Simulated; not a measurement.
# Charge state 0 of Ni_B in BP (F-43m), part 2 of 2

How does the lattice of BP (F-43m) respond to Ni_B at charge 0, and which states lie at the filling edge? The model is a cell of 54 host atoms with 1 B taken out and 1 Ni put in.

Plane-wave PAW DFT, r2SCAN; relaxation and single points of a defect supercell.

So far: Starting point; Relaxation, r2SCAN.

### 2. Relaxation, r2SCAN (continued)

Level of this step: plane-wave PAW DFT, r2SCAN; relaxation of all atoms of a defect supercell; PAW set soft_1.

Relaxation path:

| step | energy less that of the first step (eV) | largest force component (eV/Å) |
| --- | --- | --- |
| 1 | 0.0000 | 3.2944 |
| 2 | -1.6577 | 1.0790 |
| 3 | -1.9469 | 0.1629 |
| 4 | -1.9447 | 0.2000 |
| 5 | -1.9522 | 0.0407 |
| 6 | -1.9525 | 0.0109 |
| 7 | -1.9526 | 0.0054 |
| 8 | -1.9526 | 0.0025 |
| 9 | -1.9526 | 0.0023 |
| 10 | -1.9526 | 0.0039 |
| 11 | -1.3590 | 1.9857 |
| 12 | -1.9526 | 0.0030 |
| 13 | -1.9526 | 0.0143 |

Relaxation steps 4, 11 were tried and not accepted.

The atoms that moved most (Å, from the sites as typed, ahead of the random displacement, the mean shift of all atoms taken out):

| atom | dx | dy | dz | length |
| --- | --- | --- | --- | --- |
| P40 | -0.074 | 0.087 | 0.081 | 0.140 |
| P22 | -0.081 | -0.081 | -0.080 | 0.140 |
| P28 | 0.089 | -0.061 | 0.065 | 0.126 |
| P24 | 0.083 | 0.067 | -0.056 | 0.121 |
| B45 | -0.019 | -0.017 | -0.005 | 0.026 |
| B41 | -0.019 | -0.005 | -0.016 | 0.025 |
| B11 | -0.004 | 0.017 | 0.016 | 0.024 |
| B29 | -0.006 | -0.016 | -0.016 | 0.023 |

The largest force component ends at 0.0143 eV/Å, within the tolerance of 0.02 eV/Å. The energy fell by 1.95 eV, counted from the randomly displaced start.

Neighbours of Ni47 at the end:

| atom | distance (Å) |
| --- | --- |
| P40 | 2.092 |
| P22 | 2.094 |
| P28 | 2.096 |
| P24 | 2.099 |
| B51 | 3.205 |
| B9 | 3.207 |
| B37 | 3.213 |
| B5 | 3.216 |
| B45 | 3.218 |
| B41 | 3.222 |
| B11 | 3.230 |
| B29 | 3.232 |
| B25 | 3.235 |
| B35 | 3.236 |
| B53 | 3.239 |
| B43 | 3.243 |

### 3. Single point

This run also reports how far each state near the gap is spread, and the spin density at the nuclei.

File q0_M1.point/input.yaml:

```yaml
crystal:
  checkpoint: "../q0_M1.relax.run"
  host: checkpoint
basis:
  ecutwfc: 500
  xc_grid: 2
hamiltonian:
  xc: r2scan
  pseudopotentials: { kind: paw, paw: { folder: soft_1 } }
kpoints:
  mp_grid: { grid: [2, 2, 2], shift: [0.5, 0.5, 0.5] }
magnetization:
  spin_polarized: true
  initial_magnetization: 1
  spin_locking: { lock_magnetization: hard }
scf:
  occupations: { method: fixed }
  max_iter: 100
output:
  forces: true
  eigenvalues: true
  charged_corrections:
    epsilon: 9.31
    static_epsilon: 9.42
    defect_position: [0.666667, 0.333333, 0.666667]
  eigenstates: { localisation: true }
  populations: true
  efg: {}
checkpoint:
  read: "../q0_M1.relax.run"
  write: "../q0_M1.point.run"
  compress: false
  write_wavefunctions: false
  write_every: 100000
```

Launch:

```bash
$ dft run input.yaml --threads 4 --pin off --max-ram 7536MiB --backend cpu --events-out ev --progress --plain --runs-dir out
```

Numbers of over 12 decimals in the logs are rounded to 6 here.

What it wrote:

```text
[...]
crystal.checkpoint: the structure is that of <dir>, a `relax` run, at its step 13: its result, under r2scan at a charge of 0 e; 54 atoms read, 1 with a starting moment; crystal.structure_sha256 for this input is
[...]
Crystal: 54 atoms, lattice volume = 630.129 Å³
Basis set: ecut = 500 eV, 16049 PW (Γ), exchange–correlation on 144×144×144 points (8 copies of the dense FFT grid, shifted against one another)
Bands: 170, of which v1, the nominal top of the filled ones, is band 116 counted from 1 (115 counted from 0)
Symmetry: 1 space group operations
[...]
k-points: 4 of 8 (time reversal used)
[...]
Stability of the state it starts from, as read at its close in the collinear treatment: not read, because the mixer in use, unlike msr1, does not test its closes by its own steps (another_mixer); its run was given moments
Starting moments: Σ|m| = 1 μB on 1 of 54 sites; this step starts from the density that it was given
[...]
SCF iter   2: F=-30436.688449 eV  HF=-30436.688449 eV  |F-HF|=2.87e-9  |Δ(HF+E_count)|=   1.94e-9  Δρ=2.13e-7 (↑2.13e-7 ↓1.77e-7)  dr2=4.90e-10  dr2_τ=3.72e-12  dr2_m=6.74e-11  M=1.000 μB ∫|m|=1.090 μB  ethr=1.00e-12  ⟨swp⟩=2.0  Hψ=3303  notcnv=0
SCF 1 converged in 2 iterations: F = -30436.688449 eV  dr2 = 4.90e-10
[...]
this state was not tested for a lower state beside it, because the mixer in use, unlike msr1, does not test its closes by its own steps (another_mixer; see scf.mixing.algorithm and scf.lower_state_search)
SCF converged after 2 iterations
Magnetization: 1.0000 μB (116.0000 up, 115.0000 down)
Absolute magnetization: 1.0927 μB (∫|ρ↑−ρ↓|, with the PAW one-centre terms)
[...]
Per-site moments (μB) at R_I (Å): [(0.000367001, 0.809265), (0.0044274, 0.806637), (-0.000316134, 0.809526), [... 51 left out ...]
Free energy (F): -30436.688449 eV
[...]
Internal energy: -30436.688449 eV  (E = F + TS)
E sigma→0 (E₀):  -30436.688449 eV
Fermi energy:    10.205933 (↑ 10.266218, ↓ 10.052584) eV
[...]
--- Forces (eV/Å), atoms counted from 1 ---
  atom   1  B     -0.00049290    -0.00169877     0.00021374
  atom   2  P     -0.00050376    -0.00315138     0.00507443
  [... 2 atoms left out ...]
  atom   5  B      0.00390981    -0.00317945    -0.00989781
  [... 3 atoms left out ...]
  atom   9  B      0.00240999    -0.00221338    -0.00301183
  [... 12 atoms left out ...]
  atom  22  P      0.01254036     0.00773404    -0.00491834
  [... 1 atom left out ...]
  atom  24  P      0.00272084     0.00032334     0.00029996
  atom  25  B      0.00087066     0.00393000    -0.00373401
  [... 2 atoms left out ...]
  atom  28  P     -0.00017407     0.00616719     0.00937545
  [... 8 atoms left out ...]
  atom  37  B      0.00353411     0.00136238    -0.00192871
  [... 2 atoms left out ...]
  atom  40  P      0.01073104     0.00166546     0.01012351
  [... 6 atoms left out ...]
  atom  47  Ni    -0.01435870    -0.00793665    -0.00510541
  [... 3 atoms left out ...]
  atom  51  B      0.00383822     0.00206686     0.00061182
  [... 3 atoms left out ...]
  max |Σ_I F_I| component: 4.72e-3 eV/Å
--- PAW observables at the nuclei: V_zz in 10²¹ V/m², potentials from the cell's mean, atoms counted from 1 ---
  [... 8 lines on atoms farther from the defect left out ...]
  atom   5  B  V_zz =    +0.096461   η = 0.5852   by run symmetry: allowed
            electrostatic potential = -326.050710 V   contact ρ = 485.186184 e/Å³   contact ρ_s (e/Å³): all electrons -0.002583, valence +0.002506
  [... 6 lines on atoms farther from the defect left out ...]
  atom   9  B  V_zz =    +0.137138   η = 0.3106   by run symmetry: allowed
[...]
atom  22  P  V_zz =    -3.963785   η = 0.0494   by run symmetry: allowed
[...]
atom  24  P  V_zz =    -1.340023   η = 0.6868   by run symmetry: allowed
[...]
atom  25  B  V_zz =    +0.149689   η = 0.5561   by run symmetry: allowed
[...]
atom  28  P  V_zz =    -1.527210   η = 0.6891   by run symmetry: allowed
[...]
atom  37  B  V_zz =    +0.230675   η = 0.1714   by run symmetry: allowed
[...]
atom  40  P  V_zz =    -2.374231   η = 0.2389   by run symmetry: allowed
[...]
atom  47  Ni V_zz =    -4.751666   η = 0.9396   by run symmetry: allowed
[...]
atom  51  B  V_zz =    +0.228991   η = 0.1276   by run symmetry: allowed
[...]
--- Band table (eV; the first three rows and the last of 8) ---
[...]
[... further k-points left out ...]
--- Löwdin populations: 54 sites ---
  site symbol       q [e]    m [muB]
     0      B      3.6348     0.0008
     1      P      4.2821     0.0070
  [... 2 atoms left out ...]
     4      B      3.6427     0.0029
  [... 3 atoms left out ...]
     8      B      3.6412    -0.0002
  [... 12 atoms left out ...]
    21      P      4.5941     0.2542
  [... 1 atom left out ...]
    23      P      4.5028     0.0145
    24      B      3.6438     0.0110
  [... 2 atoms left out ...]
    27      P      4.5154     0.0453
  [... 8 atoms left out ...]
    36      B      3.6401     0.0036
  [... 2 atoms left out ...]
    39      P      4.5483     0.1222
  [... 6 atoms left out ...]
    46     Ni     17.4837     0.2776
  [... 3 atoms left out ...]
    50      B      3.6395     0.0006
  [... 3 atoms left out ...]
  spilling = 0.008859 (of n_electrons = 231.000000)
```

The job ended after 79 s (4 threads of Arm Neoverse V1, shared host; peak memory 3.1 GiB).

From eigenstates.tsv, first k-point; energies on the run's zero. The participation number counts the atoms that a state is spread over, of 54; bands count from 0.

| spin | band | energy (eV) | occupation | participation | largest share on | share |
| --- | --- | --- | --- | --- | --- | --- |
| down | 109 | 8.157 | 1.00 | 40.1 | Ni47 | 0.07 |
| down | 110 | 8.161 | 1.00 | 40.3 | Ni47 | 0.07 |
| down | 111 | 8.210 | 1.00 | 46.1 | Ni47 | 0.04 |
| down | 112 | 8.864 | 1.00 | 42.8 | Ni47 | 0.05 |
| down | 113 | 8.869 | 1.00 | 43.0 | Ni47 | 0.05 |
| down | 114 | 10.053 | 1.00 | 6.2 | Ni47 | 0.35 |
| down | 115 | 10.477 | 0.00 | 8.0 | Ni47 | 0.29 |
| down | 116 | 10.506 | 0.00 | 7.7 | Ni47 | 0.29 |
| down | 117 | 11.327 | 0.00 | 51.7 | P18 | 0.03 |
| down | 118 | 11.328 | 0.00 | 51.6 | P32 | 0.03 |
| down | 119 | 11.351 | 0.00 | 51.3 | P14 | 0.03 |
| up | 110 | 8.135 | 1.00 | 43.5 | Ni47 | 0.05 |
| up | 111 | 8.158 | 1.00 | 44.5 | Ni47 | 0.04 |
| up | 112 | 8.825 | 1.00 | 42.1 | Ni47 | 0.05 |
| up | 113 | 8.842 | 1.00 | 42.6 | Ni47 | 0.05 |
| up | 114 | 9.563 | 1.00 | 7.7 | Ni47 | 0.29 |
| up | 115 | 10.266 | 1.00 | 9.0 | Ni47 | 0.26 |
| up | 116 | 10.390 | 0.00 | 8.5 | Ni47 | 0.27 |
| up | 117 | 11.314 | 0.00 | 51.6 | P16 | 0.03 |
| up | 118 | 11.319 | 0.00 | 51.8 | P32 | 0.03 |
| up | 119 | 11.330 | 0.00 | 51.6 | P14 | 0.03 |
| up | 120 | 11.603 | 0.00 | 47.6 | P30 | 0.03 |

Löwdin populations of the atoms near the centre, and their excess over far atoms of the same element, which can also hold differences between inequivalent host sites (the log counts sites from 0):

| atom | distance from the centre (Å) | electrons | excess |
| --- | --- | --- | --- |
| Ni47 | 0.02 | 17.484 | - |
| P24 | 2.08 | 4.503 | 0.214 |
| P28 | 2.09 | 4.515 | 0.227 |
| P40 | 2.10 | 4.548 | 0.260 |
| P22 | 2.10 | 4.594 | 0.305 |
| B37 | 3.21 | 3.640 | 0.006 |
| B51 | 3.21 | 3.640 | 0.005 |
| B25 | 3.22 | 3.644 | 0.010 |

The largest moments in the atoms' spheres: Ni47 0.30, P22 0.07, P40 0.03, B11 0.02, B53 0.02, B43 0.02 μB.

Isotropic hyperfine couplings from the contact spin densities (Fermi contact term with core polarisation, no dipolar part), the largest:

| atom | isotope | distance from the centre (Å) | contact spin density (e/Å³) | A (MHz) |
| --- | --- | --- | --- | --- |
| P22 | 31P | 2.10 | 0.654 | 175.5 |
| P40 | 31P | 2.10 | 0.261 | 70.1 |
| P4 | 31P | 4.94 | 0.243 | 65.2 |
| P34 | 31P | 4.94 | 0.201 | 53.9 |
| P20 | 31P | 4.94 | 0.182 | 48.8 |
| P28 | 31P | 2.09 | 0.0727 | 19.5 |
| B53 | 11B | 3.23 | 0.0511 | 10.9 |
| B43 | 11B | 3.23 | 0.0509 | 10.8 |
| B11 | 11B | 3.23 | 0.0497 | 10.6 |
| P16 | 31P | 4.94 | 0.0329 | 8.8 |

From the caveats of place-levels on the r2SCAN run of this state at a 2×2×2 shifted mesh, each cut to its opening words:

- charge 0 (1 μB): filled levels lie above empty ones at the fixed electron count
- charge 0 (1 μB): flagged: stability check not made

### 4. What came out

* charge: 0
* total moment: 1.00 μB, locked in the input
* energy gained in the first finished relaxation of this state as set up: 1.95 eV, from the randomly displaced start
* largest displacement from the ideal sites: 0.14 Å
* neighbours of Ni47: P 2.09, P 2.09, P 2.10, P 2.10, B 3.20, B 3.21, B 3.21, B 3.22, B 3.22, B 3.22, B 3.23, B 3.23, B 3.23, B 3.24 Å
* move of Ni47 off its site: 0.02 Å
* states at the filling edge: highest filled above lowest empty

What this shows: At charge 0 the cell relaxes by 1.95 eV from its start (a figure that depends in part on that start) in its first finished relaxation; after the last one (r2SCAN) atoms stand up to 0.14 Å from the ideal sites. place-levels (r2SCAN) holds charge 0 at 1 μB (lowest) and 3 μB (0.20 eV over the lowest), and puts (+1/0) at 0.31 eV and (0/−1) at 0.93 eV above the valence top, with a gap of 1.41 eV. The energy fell by 1.953 eV from the randomly displaced start; against the sites as typed, P40 ends farthest off, by 0.14 Å, once the mean shift is taken out. Under r2SCAN at a 2×2×2 shifted mesh, the highest filled level lies above the lowest empty one, over k-points or spin channels, which fixed occupations don't describe. Keep in mind: r2SCAN makes the gap too small and tends to spread out bound carriers.

[Logs are printed without paths, hosts, clocks, repeated set-up lines and the standing remarks that a program may print on its own settings, such as how far it seeks lower states.]

[Hosts, paths, dates, database ids (printed as entryN), source tags and the programs' standing remarks are cut or masked in the printed files.]

[A defect's name tells the site on which it was built; relaxed atoms can leave that site.]

[For some hosts the program warned that the k-mesh of the response run may be too coarse for force constants and the static dielectric constant; such warnings are not shown here.]
